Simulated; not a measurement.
# How fast states decay through Be3N2

Aim: the decay constants that govern tunnelling through Be3N2.

Calculated with an electronic-structure code; PBE DFT, plane waves, PAW files, in the first sound run; inputs show where later runs differ.

Most raw output is cut from this account.

## (1) The structure

The structure is trigonal, space group R3m (No. 160). The conventional cell has a = 2.840 Å, b = 2.840 Å, c = 14.599 Å, α = 90.00°, β = 90.00°, γ = 120.00°. Nearest to Be lie 3 N at 1.65 Å. Be has 4 N at 1.66 to 1.84 Å nearest. Nearest to Be lie 4 N at 1.68 to 1.78 Å. N has 5 Be at 1.65 to 1.68 Å nearest. Nearest to N lie 6 Be at 1.78 to 1.84 Å. Farther neighbours and most contacts between anions are not listed.

## (2) Band edges

The energy window and the wavevectors of the next steps follow from the band edges, so these are searched first, off the mesh as well.

File input.yaml:

```yaml
crystal:
  lattice:
    - [1.4198050555, 0.819724831, 4.8662156628]
    - [-1.4198050555, 0.819724831, 4.8662156628]
    - [0.0, -1.639449662, 4.8662156628]
  atoms:
    - { symbol: Be, position: [0.14099892, 0.14099892, 0.14099892] }
    - { symbol: Be, position: [0.68230544, 0.68230544, 0.68230544] }
    - { symbol: Be, position: [0.91119323, 0.91119323, 0.91119323] }
    - { symbol: "N", position: [0.79583732, 0.79583732, 0.79583732] }
    - { symbol: "N", position: [0.29156509, 0.29156509, 0.29156509] }
kpoints:
  mp_grid: { grid: [9, 9, 9] }
  band_path: { path: [VBM, CBM], npoints: 30 }
scf:
  occupations: { method: fixed }
hamiltonian:
  xc: pbe
output:
  eigenvalues: true
```

The run is started by

```
dft run input.yaml --threads 2 --pin off --max-ram 4096MiB --backend cpu --events-out ev --progress --plain --runs-dir out
```

The job ended after 8 s (2 threads of Arm Neoverse N1, shared host; peak memory 0.3 GiB; 15 s of CPU time).

This step gave:

```yaml
free_energy: -1051.3330 eV
fermi_energy: 7.984 eV
gap_on_the_k_mesh: 2.969 eV
gap_on_path: 2.782 eV, by band count; negative where bands overlap
direct_gap_on_path: 3.835 eV
edge_places_on_path: 0, 1.348 1/A along the path
```

The electronic bands at the labelled points (eV, zero at the Fermi level (highest filled level under fixed occupations); v1 is the highest filled band, c1 the lowest empty one):

| point | v4 | v3 | v2 | v1 | c1 | c2 |
| --- | --- | --- | --- | --- | --- | --- |
| VBM | -1.19 | -0.45 | 0.00 | 0.00 | 6.01 | 7.82 |
| halfway | -3.13 | -2.50 | -0.77 | -0.75 | 6.00 | 7.73 |
| CBM | -3.48 | -3.48 | -1.33 | -1.05 | 2.78 | 7.71 |

The searched edges give 2.78 eV, under the 2.97 eV of the mesh, which misses an edge.

## (3) Complex bands, plane (001), k-mesh 9×9×9

This step: PBE DFT, plane waves, PAW files; complex bands by layer matching along the plane's normal.

The same crystal is laid in a cell whose first two vectors span the (001) plane (indices of the standard conventional cell, whose axes can be ordered otherwise than in the bulk input). At fixed energy and wavevector in the plane the solver finds all kz, real and complex. A few wavevectors are listed, (0, 0), (0, -0.5) and (0.5, 0) in units of the plane's reciprocal vectors; the slowest state needn't be among them.

File input.yaml:

```yaml
crystal:
  lattice:
    - [2.839610111, 0.0, 0.0]
    - [1.4198050555, 2.459174493, 0.0]
    - [1.4198050555, 0.819724831, 4.8662156628]
  atoms:
    - { symbol: Be, position: [0.14099892, 0.14099892, 0.57700324] }
    - { symbol: Be, position: [0.68230544, 0.68230544, 0.95308368] }
    - { symbol: Be, position: [0.91119323, 0.91119323, 0.26642031] }
    - { symbol: "N", position: [0.79583732, 0.79583732, 0.61248804] }
    - { symbol: "N", position: [0.29156509, 0.29156509, 0.12530473] }
kpoints:
  mp_grid: { grid: [9, 9, 9] }
scf:
  occupations: { method: fixed }
hamiltonian:
  xc: pbe
output:
  eigenvalues: true
  transmission:
    leads: [[0, 0]]
    kpoints: [[0.0, 0.0], [0.0, -0.5], [0.5, 0.0]]
    e_range: [-1.0, 3.78]
    de: 0.12
```

Wall time 10 s (2 threads); peak memory 0.3 GiB; 14 s of CPU time.

Numbers from this step:

```yaml
level_to_which_the_leads_are_filled: 1.484 eV from the Fermi level
decay_constant_at_the_filling_level_zone_centre: 0.3005 Å⁻¹
decay_constant_at_the_filling_level_slowest_listed_point: 0.2611 Å⁻¹
```

K parallel (0, 0); values up to 1.5 1/Å, a degenerate pair printed once or twice; energies at which all values exceed this have no row. Im kz of the slowest decaying states against energy, zero at the highest filled level on the SCF mesh:

| energy (eV) | decay 1 (Å⁻¹) | decay 2 (Å⁻¹) | decay 3 (Å⁻¹) | decay 4 (Å⁻¹) |
| --- | --- | --- | --- | --- |
| -1.00 | - | - | - | - |
| -0.64 | 0.248 | - | - | - |
| -0.28 | 0.103 | - | - | - |
| -0.04 | 0.158 | 1.49 | - | - |
| 0.32 | 0.210 | 0.393 | 1.48 | - |
| 0.68 | 0.246 | 0.524 | 1.46 | - |
| 1.04 | 0.274 | 0.602 | 1.44 | - |
| 1.40 | 0.295 | 0.653 | 1.43 | - |
| 1.64 | 0.306 | 0.678 | 1.41 | - |
| 2.00 | 0.319 | 0.706 | 1.39 | - |
| 2.36 | 0.328 | 0.724 | 1.37 | 1.47 |
| 2.72 | 0.334 | 0.735 | 1.35 | 1.43 |
| 2.96 | 0.335 | 0.739 | 1.34 | 1.41 |
| 3.32 | 0.335 | 0.741 | 1.32 | 1.37 |
| 3.68 | 0.331 | 0.738 | 1.29 | 1.32 |

K parallel (0, -0.5); values up to 1.5 1/Å, a degenerate pair printed once or twice; energies at which all values exceed this have no row. Table of Im kz of the slowest decaying states by energy, zero at the highest filled level on the SCF mesh:

| energy (eV) | decay 1 (Å⁻¹) | decay 2 (Å⁻¹) | decay 3 (Å⁻¹) |
| --- | --- | --- | --- |
| -1.00 | 0.0709 | 0.287 | 0.465 |
| -0.88 | 0.125 | 0.329 | 0.469 |
| -0.76 | 0.159 | 0.364 | 0.473 |
| -0.64 | 0.185 | 0.393 | 0.477 |
| -0.52 | 0.205 | 0.419 | 0.480 |
| -0.40 | 0.223 | 0.442 | 0.484 |
| -0.28 | 0.237 | 0.462 | 0.487 |
| -0.16 | 0.249 | 0.480 | 0.490 |
| -0.04 | 0.259 | 0.493 | 0.497 |
| 0.08 | 0.267 | 0.496 | 0.512 |
| 0.32 | 0.278 | 0.501 | 0.537 |
| 0.44 | 0.282 | 0.503 | 0.549 |
| 0.56 | 0.284 | 0.506 | 0.559 |
| 0.68 | 0.285 | 0.508 | 0.568 |
| 0.80 | 0.285 | 0.510 | 0.577 |
| 0.92 | 0.284 | 0.512 | 0.585 |
| 1.04 | 0.282 | 0.514 | 0.592 |
| 1.16 | 0.278 | 0.516 | 0.599 |
| 1.28 | 0.274 | 0.518 | 0.605 |
| 1.40 | 0.268 | 0.519 | 0.611 |
| 1.52 | 0.261 | 0.521 | 0.616 |
| 1.64 | 0.253 | 0.522 | 0.620 |
| 1.76 | 0.243 | 0.523 | 0.624 |
| 1.88 | 0.233 | 0.524 | 0.628 |
| 2.00 | 0.220 | 0.525 | 0.631 |
| 2.12 | 0.206 | 0.526 | 0.634 |
| 2.24 | 0.189 | 0.526 | 0.636 |
| 2.36 | 0.169 | 0.526 | 0.638 |
| 2.60 | 0.114 | 0.526 | 0.641 |
| 2.72 | 0.0672 | 0.526 | 0.642 |
| 2.84 | 0.525 | 0.643 | - |
| 2.96 | 0.524 | 0.644 | - |
| 3.08 | 0.523 | 0.644 | - |
| 3.20 | 0.522 | 0.644 | - |
| 3.32 | 0.520 | 0.643 | - |
| 3.44 | 0.518 | 0.643 | - |
| 3.56 | 0.516 | 0.642 | - |
| 3.68 | 0.514 | 0.641 | - |

K parallel (0.5, 0); values up to 1.5 1/Å, a degenerate pair printed once or twice; energies at which all values exceed this have no row. The Im kz of the slowest decaying states by energy, zero at the highest filled level on the SCF mesh:

| energy (eV) | decay 1 (Å⁻¹) | decay 2 (Å⁻¹) | decay 3 (Å⁻¹) |
| --- | --- | --- | --- |
| -1.00 | 0.0709 | 0.287 | 0.465 |
| -0.88 | 0.125 | 0.329 | 0.469 |
| -0.76 | 0.159 | 0.364 | 0.473 |
| -0.64 | 0.185 | 0.393 | 0.477 |
| -0.52 | 0.205 | 0.419 | 0.480 |
| -0.40 | 0.223 | 0.442 | 0.484 |
| -0.28 | 0.237 | 0.462 | 0.487 |
| -0.16 | 0.249 | 0.480 | 0.490 |
| -0.04 | 0.259 | 0.493 | 0.497 |
| 0.08 | 0.267 | 0.496 | 0.512 |
| 0.32 | 0.278 | 0.501 | 0.537 |
| 0.44 | 0.282 | 0.503 | 0.549 |
| 0.56 | 0.284 | 0.506 | 0.559 |
| 0.68 | 0.285 | 0.508 | 0.568 |
| 0.80 | 0.285 | 0.510 | 0.577 |
| 0.92 | 0.284 | 0.512 | 0.585 |
| 1.04 | 0.282 | 0.514 | 0.592 |
| 1.16 | 0.278 | 0.516 | 0.599 |
| 1.28 | 0.274 | 0.518 | 0.605 |
| 1.40 | 0.268 | 0.519 | 0.611 |
| 1.52 | 0.261 | 0.521 | 0.616 |
| 1.64 | 0.253 | 0.522 | 0.620 |
| 1.76 | 0.243 | 0.523 | 0.624 |
| 1.88 | 0.233 | 0.524 | 0.628 |
| 2.00 | 0.220 | 0.525 | 0.631 |
| 2.12 | 0.206 | 0.526 | 0.634 |
| 2.24 | 0.189 | 0.526 | 0.636 |
| 2.36 | 0.169 | 0.526 | 0.638 |
| 2.60 | 0.114 | 0.526 | 0.641 |
| 2.72 | 0.0672 | 0.526 | 0.642 |
| 2.84 | 0.525 | 0.643 | - |
| 2.96 | 0.524 | 0.644 | - |
| 3.08 | 0.523 | 0.644 | - |
| 3.20 | 0.522 | 0.644 | - |
| 3.32 | 0.520 | 0.643 | - |
| 3.44 | 0.518 | 0.643 | - |
| 3.56 | 0.516 | 0.642 | - |
| 3.68 | 0.514 | 0.641 | - |

At the listed wavevectors the last open channel is at -0.04 eV and the next at +2.84 eV on the grid. At +1.52 eV, the grid energy nearest the filling level (the middle of the gap on the SCF mesh), the slowest state at the listed wavevectors decays with κ = 0.261 Å⁻¹, its amplitude falling by e over 3.8 Å. Through 1 nm of this crystal that state's transmission falls by exp(−2 × 0.261 Å⁻¹ × 10 Å) = 0.0054.

## (4) Decay over the two-dimensional zone, plane (001), k-mesh 9×9×9

The listed points could miss the slowest state, so one energy near mid-gap is solved on a mesh of 16×16.

input.yaml: that of step 3 with these lines changed.

```diff
@@ -19,6 +19,2 @@
   eigenvalues: true
-  transmission:
-    leads: [[0, 0]]
-    kpoints: [[0.0, 0.0], [0.0, -0.5], [0.5, 0.0]]
-    e_range: [-1.0, 3.78]
-    de: 0.12
+  transmission: { leads: [[0, 0]], kmesh: [16, 16], e_range: [1.39, 1.4], de: 0.05 }
```

Run time: 6.7 s. Hardware: 2 threads; peak memory 0.3 GiB.

Numbers from this step:

```yaml
least_decay_constant_on_the_mesh: 0.2685 Å⁻¹
```

Slowest decay constant (1/Å; 0 where a channel is open) over k1 and k2. At 1.3900 eV from the Fermi level.

Values, 16 rows by 16 columns:
```
0.293 0.333 0.393 0.447 0.447 0.393 0.333 0.293 0.296 0.341 0.389 0.413 0.413 0.389 0.341 0.296
0.345 0.393 0.447 0.484 0.447 0.393 0.345 0.341 0.372 0.422 0.472 0.497 0.472 0.422 0.372 0.341
0.385 0.447 0.484 0.484 0.447 0.385 0.389 0.422 0.463 0.462 0.463 0.463 0.462 0.463 0.422 0.389
0.398 0.447 0.447 0.447 0.398 0.413 0.472 0.462 0.434 0.425 0.422 0.425 0.434 0.462 0.472 0.413
0.385 0.393 0.393 0.385 0.413 0.497 0.463 0.425 0.396 0.382 0.382 0.396 0.425 0.463 0.497 0.413
0.345 0.333 0.345 0.389 0.472 0.463 0.422 0.382 0.353 0.341 0.353 0.382 0.422 0.463 0.472 0.389
0.293 0.293 0.341 0.422 0.462 0.425 0.382 0.341 0.313 0.313 0.341 0.382 0.425 0.462 0.422 0.341
0.269 0.296 0.372 0.463 0.434 0.396 0.353 0.313 0.294 0.313 0.353 0.396 0.434 0.463 0.372 0.296
0.293 0.341 0.422 0.462 0.425 0.382 0.341 0.313 0.313 0.341 0.382 0.425 0.462 0.422 0.341 0.293
0.345 0.389 0.472 0.463 0.422 0.382 0.353 0.341 0.353 0.382 0.422 0.463 0.472 0.389 0.345 0.333
0.385 0.413 0.497 0.463 0.425 0.396 0.382 0.382 0.396 0.425 0.463 0.497 0.413 0.385 0.393 0.393
0.398 0.413 0.472 0.462 0.434 0.425 0.422 0.425 0.434 0.462 0.472 0.413 0.398 0.447 0.447 0.447
0.385 0.389 0.422 0.463 0.462 0.463 0.463 0.462 0.463 0.422 0.389 0.385 0.447 0.484 0.484 0.447
0.345 0.341 0.372 0.422 0.472 0.497 0.472 0.422 0.372 0.341 0.345 0.393 0.447 0.484 0.447 0.393
0.293 0.296 0.341 0.389 0.413 0.413 0.389 0.341 0.296 0.293 0.333 0.393 0.447 0.447 0.393 0.333
0.269 0.293 0.345 0.385 0.398 0.385 0.345 0.293 0.269 0.293 0.345 0.385 0.398 0.385 0.345 0.293
```
Columns: k1 (b1) from -0.5 to 0.438; rows upwards: k2 (b2) from -0.5 to 0.438.

The least value on the mesh is 0.269 Å⁻¹ at +1.39 eV. At that energy the listed points give about 0.268 Å⁻¹ by interpolation, so the mesh holds no clearly slower state.

## (5) Complex bands, plane (110), k-mesh 15×15×15

The same for the (110) plane, at (0, 0), (-0.5, -0.5) and (0.5, 0), to see how the decay depends on direction.

File input.yaml:

```yaml
crystal:
  lattice:
    - [5.1349634927, 0.0, 0.0]
    - [-1.5702907322, 4.6609380777, 0.0]
    - [0.7851453661, -2.3304690389, 1.4198050555]
  atoms:
    - { symbol: Be, position: [0.57700324, 0.85900108, 0.0] }
    - { symbol: Be, position: [0.95308368, 0.31769456, 0.0] }
    - { symbol: Be, position: [0.26642031, 0.08880677, 0.0] }
    - { symbol: "N", position: [0.61248804, 0.20416268, 0.0] }
    - { symbol: "N", position: [0.12530473, 0.70843491, 0.0] }
kpoints:
  mp_grid: { grid: [15, 15, 15] }
scf:
  occupations: { method: fixed }
hamiltonian:
  xc: pbe
output:
  eigenvalues: true
  transmission:
    leads: [[0, 0]]
    kpoints: [[0.0, 0.0], [-0.5, -0.5], [0.5, 0.0]]
    e_range: [-1.0, 3.78]
    de: 0.1
```

Run time: 75 s. Hardware: 2 threads; peak memory 0.53 GiB.

Numbers from this step:

* free energy: -1051.3332 eV
* gap on the k-mesh: 2.849 eV
* level to which the leads are filled: 1.425 eV from the Fermi level
* decay constant at the filling level, zone centre: 0.2897 Å⁻¹
* decay constant at the filling level, slowest listed point: 0.2897 Å⁻¹

K parallel (0, 0); values up to 1.5 1/Å, a degenerate pair printed once or twice; energies at which all values exceed this have no row. The Im kz of the slowest decaying states by energy, zero at the highest filled level on the SCF mesh:

| energy (eV) | decay 1 (Å⁻¹) | decay 2 (Å⁻¹) | decay 3 (Å⁻¹) | decay 4 (Å⁻¹) |
| --- | --- | --- | --- | --- |
| -1.00 | 0.124 | 0.151 | 0.214 | 0.298 |
| -0.80 | 0.172 | 0.266 | 0.288 | 0.309 |
| -0.50 | 0.187 | 0.286 | 0.387 | 0.424 |
| -0.30 | 0.301 | 0.358 | 0.438 | 0.461 |
| -0.10 | 0.312 | 0.324 | 0.487 | 0.490 |
| 0.00 | 0.00682 | 0.00858 | 0.316 | 0.323 |
| 0.20 | 0.127 | 0.227 | 0.320 | 0.329 |
| 0.40 | 0.175 | 0.322 | 0.326 | 0.449 |
| 0.60 | 0.210 | 0.320 | 0.362 | 0.454 |
| 0.90 | 0.249 | 0.313 | 0.404 | 0.463 |
| 1.10 | 0.269 | 0.305 | 0.428 | 0.470 |
| 1.40 | 0.290 | 0.293 | 0.459 | 0.479 |
| 1.60 | 0.276 | 0.306 | 0.449 | 0.484 |
| 1.80 | 0.259 | 0.317 | 0.453 | 0.489 |
| 2.10 | 0.226 | 0.331 | 0.460 | 0.495 |
| 2.30 | 0.195 | 0.338 | 0.464 | 0.498 |
| 2.50 | 0.154 | 0.343 | 0.468 | 0.501 |
| 2.80 | 0.349 | 0.472 | 0.504 | 0.633 |
| 3.00 | 0.351 | 0.474 | 0.505 | 0.649 |
| 3.20 | 0.352 | 0.476 | 0.505 | 0.665 |
| 3.50 | 0.352 | 0.476 | 0.504 | 0.686 |
| 3.70 | 0.350 | 0.475 | 0.503 | 0.701 |

K parallel (-0.5, -0.5); values up to 1.5 1/Å, a degenerate pair printed once or twice; energies at which all values exceed this have no row. Im kz of the slowest decaying states against energy, zero at the highest filled level on the SCF mesh:

| energy (eV) | decay 1 (Å⁻¹) | decay 2 (Å⁻¹) | decay 3 (Å⁻¹) | decay 4 (Å⁻¹) |
| --- | --- | --- | --- | --- |
| -1.00 | 0.165 | 0.290 | 0.440 | 0.701 |
| -0.80 | 0.221 | 0.458 | 0.643 | 0.851 |
| -0.50 | 0.273 | 0.458 | 0.554 | 0.580 |
| -0.30 | 0.298 | 0.453 | 0.562 | 0.595 |
| -0.10 | 0.319 | 0.447 | 0.552 | 0.625 |
| 0.00 | 0.328 | 0.443 | 0.548 | 0.638 |
| 0.20 | 0.344 | 0.434 | 0.544 | 0.659 |
| 0.40 | 0.357 | 0.424 | 0.542 | 0.675 |
| 0.60 | 0.369 | 0.412 | 0.541 | 0.689 |
| 0.90 | 0.382 | 0.391 | 0.541 | 0.704 |
| 1.10 | 0.375 | 0.389 | 0.541 | 0.711 |
| 1.40 | 0.347 | 0.397 | 0.542 | 0.719 |
| 1.60 | 0.325 | 0.401 | 0.542 | 0.722 |
| 1.80 | 0.299 | 0.403 | 0.543 | 0.724 |
| 2.10 | 0.254 | 0.405 | 0.542 | 0.724 |
| 2.30 | 0.216 | 0.405 | 0.542 | 0.723 |
| 2.50 | 0.167 | 0.404 | 0.541 | 0.721 |
| 2.80 | 0.401 | 0.539 | 0.716 | 1.20 |
| 3.00 | 0.398 | 0.538 | 0.711 | 1.18 |
| 3.20 | 0.394 | 0.536 | 0.706 | 1.16 |
| 3.50 | 0.386 | 0.531 | 0.696 | 1.13 |
| 3.70 | 0.379 | 0.528 | 0.689 | 1.11 |

K parallel (0.5, 0); values up to 1.5 1/Å, a degenerate pair printed once or twice; energies at which all values exceed this have no row. Im kz of the slowest decaying states against energy, zero at the highest filled level on the SCF mesh:

| energy (eV) | decay 1 (Å⁻¹) | decay 2 (Å⁻¹) | decay 3 (Å⁻¹) | decay 4 (Å⁻¹) |
| --- | --- | --- | --- | --- |
| -1.0000 | 0.309 | 0.437 | 0.481 | 0.620 |
| -0.8000 | 0.106 | 0.150 | 0.323 | 0.448 |
| -0.5000 | 0.153 | 0.242 | 0.339 | 0.463 |
| -0.3000 | 0.1000 | 0.127 | 0.293 | 0.348 |
| 0.0000 | 0.245 | 0.273 | 0.358 | 0.391 |
| 0.2000 | 0.277 | 0.328 | 0.363 | 0.458 |
| 0.5000 | 0.307 | 0.369 | 0.391 | 0.497 |
| 0.7000 | 0.322 | 0.371 | 0.426 | 0.501 |
| 1.0000 | 0.341 | 0.374 | 0.470 | 0.506 |
| 1.2000 | 0.351 | 0.374 | 0.496 | 0.509 |
| 1.5000 | 0.364 | 0.373 | 0.512 | 0.531 |
| 1.7000 | 0.371 | 0.371 | 0.513 | 0.553 |
| 2.0000 | 0.367 | 0.380 | 0.513 | 0.551 |
| 2.2000 | 0.364 | 0.384 | 0.512 | 0.535 |
| 2.5000 | 0.356 | 0.390 | 0.509 | 0.510 |
| 2.7000 | 0.351 | 0.392 | 0.490 | 0.508 |
| 3.0000 | 0.340 | 0.394 | 0.458 | 0.504 |
| 3.2000 | 0.332 | 0.394 | 0.435 | 0.501 |
| 3.5000 | 0.318 | 0.394 | 0.395 | 0.494 |

At the listed wavevectors the last open channel is at -0.10 eV and the next at +2.80 eV on the grid. At +1.40 eV, the grid energy nearest the filling level (the middle of the gap on the SCF mesh), the slowest state at the listed wavevectors decays with κ = 0.290 Å⁻¹, its amplitude falling by e over 3.5 Å; the first such run, plane (001), gave 0.261 Å⁻¹.

## (6) Decay over the two-dimensional zone, plane (110), k-mesh 15×15×15

The listed points could miss the slowest state, so one energy near mid-gap is solved on a mesh of 12×26.

input.yaml: that of step 5 with these lines changed.

```diff
@@ -19,6 +19,2 @@
   eigenvalues: true
-  transmission:
-    leads: [[0, 0]]
-    kpoints: [[0.0, 0.0], [-0.5, -0.5], [0.5, 0.0]]
-    e_range: [-1.0, 3.78]
-    de: 0.1
+  transmission: { leads: [[0, 0]], kmesh: [12, 26], e_range: [1.39, 1.4], de: 0.05 }
```

Wall time 2.9 min (2 threads); peak memory 0.46 GiB.

This step gave:

* least decay constant on the mesh: 0.2903 Å⁻¹

Slowest decay constant (1/Å; 0 where a channel is open) over k1 and k2. At 1.3900 eV from the Fermi level.

Ten even steps from '0' (0.290) to '9' (0.389):
```
689888988898
799888977899
998878877789
998777866789
997766755678
987655645578
987544544567
886533433467
886422322456
776421212356
776420012356
776520002456
766431013466
765420002567
765321002467
765321212467
865422322468
876433433568
976544544578
987554655678
987655766779
998766877789
998777887889
799877988899
689888988898
589888988898
```
Columns: k1 (b1) from -0.5 to 0.417; rows upwards: k2 (b2) from -0.5 to 0.462.

The least value on the mesh is 0.290 Å⁻¹ at +1.39 eV. At that energy the listed points give about 0.289 Å⁻¹ by interpolation, so the mesh holds no clearly slower state.

## (7) Complex bands, plane (101), k-mesh 9×9×9

The same for the (101) plane, at (0, 0), (-0.5, 0) and (-0.5, -0.5), to see how the decay depends on direction.

File input.yaml:

```yaml
crystal:
  lattice:
    - [5.1349634927, 0.0, 0.0]
    - [0.7851453661, 2.7289068025, 0.0]
    - [0.0, 1.4774021552, 2.4250089597]
  atoms:
    - { symbol: Be, position: [0.57700324, 0.28199784, 0.85900108] }
    - { symbol: Be, position: [0.95308368, 0.36461088, 0.31769456] }
    - { symbol: Be, position: [0.26642031, 0.82238646, 0.08880677] }
    - { symbol: "N", position: [0.61248804, 0.59167464, 0.20416268] }
    - { symbol: "N", position: [0.12530473, 0.58313018, 0.70843491] }
kpoints:
  mp_grid: { grid: [9, 9, 9] }
scf:
  occupations: { method: fixed }
hamiltonian:
  xc: pbe
output:
  eigenvalues: true
  transmission:
    leads: [[0, 0]]
    kpoints: [[0.0, 0.0], [-0.5, 0.0], [-0.5, -0.5]]
    e_range: [-1.0, 3.78]
    de: 0.12
```

Elapsed: 26 s, on 2 threads; peak memory 0.33 GiB; 35 s of CPU time.

At the listed wavevectors the last open channel is at -0.04 eV and the next at +2.84 eV on the grid. At +1.52 eV, the grid energy nearest the filling level (the middle of the gap on the SCF mesh), the slowest state at the listed wavevectors decays with κ = 0.294 Å⁻¹, its amplitude falling by e over 3.4 Å; the first such run, plane (001), gave 0.261 Å⁻¹.

## (8) Band edges under strain, strain -0.04

This step: PBE DFT, plane waves, PAW files.

The edges again under strain -0.04, with the ions at fixed fractions.

File input.yaml:

```yaml
crystal:
  lattice:
    - [2.7260257066, 0.0, 0.0]
    - [1.3630128533, 2.3608075133, 0.0]
    - [1.3630128533, 0.7869358378, 4.6715670363]
  atoms:
    - { symbol: Be, position: [0.14099892, 0.14099892, 0.57700324] }
    - { symbol: Be, position: [0.68230544, 0.68230544, 0.95308368] }
    - { symbol: Be, position: [0.91119323, 0.91119323, 0.26642031] }
    - { symbol: "N", position: [0.79583732, 0.79583732, 0.61248804] }
    - { symbol: "N", position: [0.29156509, 0.29156509, 0.12530473] }
kpoints:
  mp_grid: { grid: [9, 9, 9] }
  band_path: { path: [VBM, CBM], npoints: 30 }
scf:
  occupations: { method: fixed }
hamiltonian:
  xc: pbe
output:
  eigenvalues: true
```

Elapsed: 6.5 s, on 2 threads; peak memory 0.3 GiB; 12 s of CPU time.

This step gave:

| Property | Result |
| --- | --- |
| free energy | -1050.9084 eV |
| Fermi energy | 9.476 eV |
| gap on the k-mesh | 3.065 eV |
| gap on path | 2.859 eV, by band count; negative where bands overlap |
| direct gap on path | 4.069 eV |
| edge places on path | 0, 1.404 1/A along the path |

The electronic bands at the labelled points (eV, zero at the Fermi level (highest filled level under fixed occupations); v1 is the highest filled band, c1 the lowest empty one):

| point | v4 | v3 | v2 | v1 | c1 |
| --- | --- | --- | --- | --- | --- |
| VBM | -1.34 | -0.52 | 0.00 | 0.00 | 7.34 |
| halfway | -3.44 | -2.84 | -0.88 | -0.85 | 6.52 |
| CBM | -3.93 | -3.88 | -1.51 | -1.21 | 2.86 |

The searched edges give 2.86 eV, under the 3.06 eV of the mesh, which misses an edge.

[end of part 1 of 2]

[Logs are printed without paths, hosts, clocks, repeated set-up lines and the standing remarks that a program may print on its own settings, such as how far it seeks lower states.]

[Hosts, paths, dates, database ids (printed as entryN), source tags and the programs' standing remarks are cut or masked in the printed files.]
